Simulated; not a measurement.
Some values are withheld and marked by numbers in brackets.

```
! title: Lattice dynamics of SrLiH3 (Pm-3m)
! method: DFT PBEsol, scalar-relativistic, plane waves, PAW
! program: unnamed code
! settings of one run: cutoff 420 eV, 6×6×6 k-mesh, 2×2×2 q-mesh, fixed occupations
! cost: 4 runs, 90 s in all on 4 threads of AMD EPYC 9R45, shared host (the runs of this entry)
! notes: The program’s warnings: vibrations at or below zero. These are harmonic frequencies at zero temperature: anharmonic shifts, linewidths and thermal expansion are left out.
! space group after relaxation (within 0.01 Å): Pm-3m
! volume per atom: 19.4 Å³
! gap on the k-mesh: 1.66 eV
! highest optical mode at the zone centre (no LO-TO term): [2]
! top of the zone-centre spectrum with the field: [1]
! lowest optical zone-centre mode: -421 cm⁻¹
! mean high-frequency dielectric constant: 3.84
! largest Born charge (third of the trace): 1.60 e
! lowest mode on the q mesh (acoustic modes at Γ apart): -560 cm⁻¹
! highest frequency on the path or at a solved wavevector: 1388 cm⁻¹
! imaginary modes on the 2×2×2 q mesh: yes
CELL_PARAMETERS angstrom
4.59249 0.00000 0.00000
0.00000 4.59249 0.00000
0.00000 0.00000 4.59249
ATOMIC_POSITIONS crystal
Li 0.00000 0.00000 0.00000
Sr 0.50000 0.50000 0.50000
H 0.00000 0.50000 0.50000
H 0.50000 0.00000 0.50000
H 0.50000 0.50000 0.00000
```

Q: Give the missing entries.

[1] top of the zone-centre spectrum with the field (SrLiH3 (Pm-3m)): 1341 cm⁻¹. With the macroscopic field of the longitudinal modes the top of the zone-centre spectrum lies at 1341 cm⁻¹, against 1287 cm⁻¹ without it.
[2] highest optical mode at the zone centre (no LO-TO term) (SrLiH3 (Pm-3m)): 1287 cm⁻¹. Without the field, the optical modes at Γ span -421 to 1287 cm⁻¹ (negative means imaginary).

[Logs are printed without paths, hosts, clocks, repeated set-up lines and the standing remarks that a program may print on its own settings, such as how far it seeks lower states.]

[Hosts, paths, dates, database ids (printed as entryN), source tags and the programs' standing remarks are cut or masked in the printed files.]
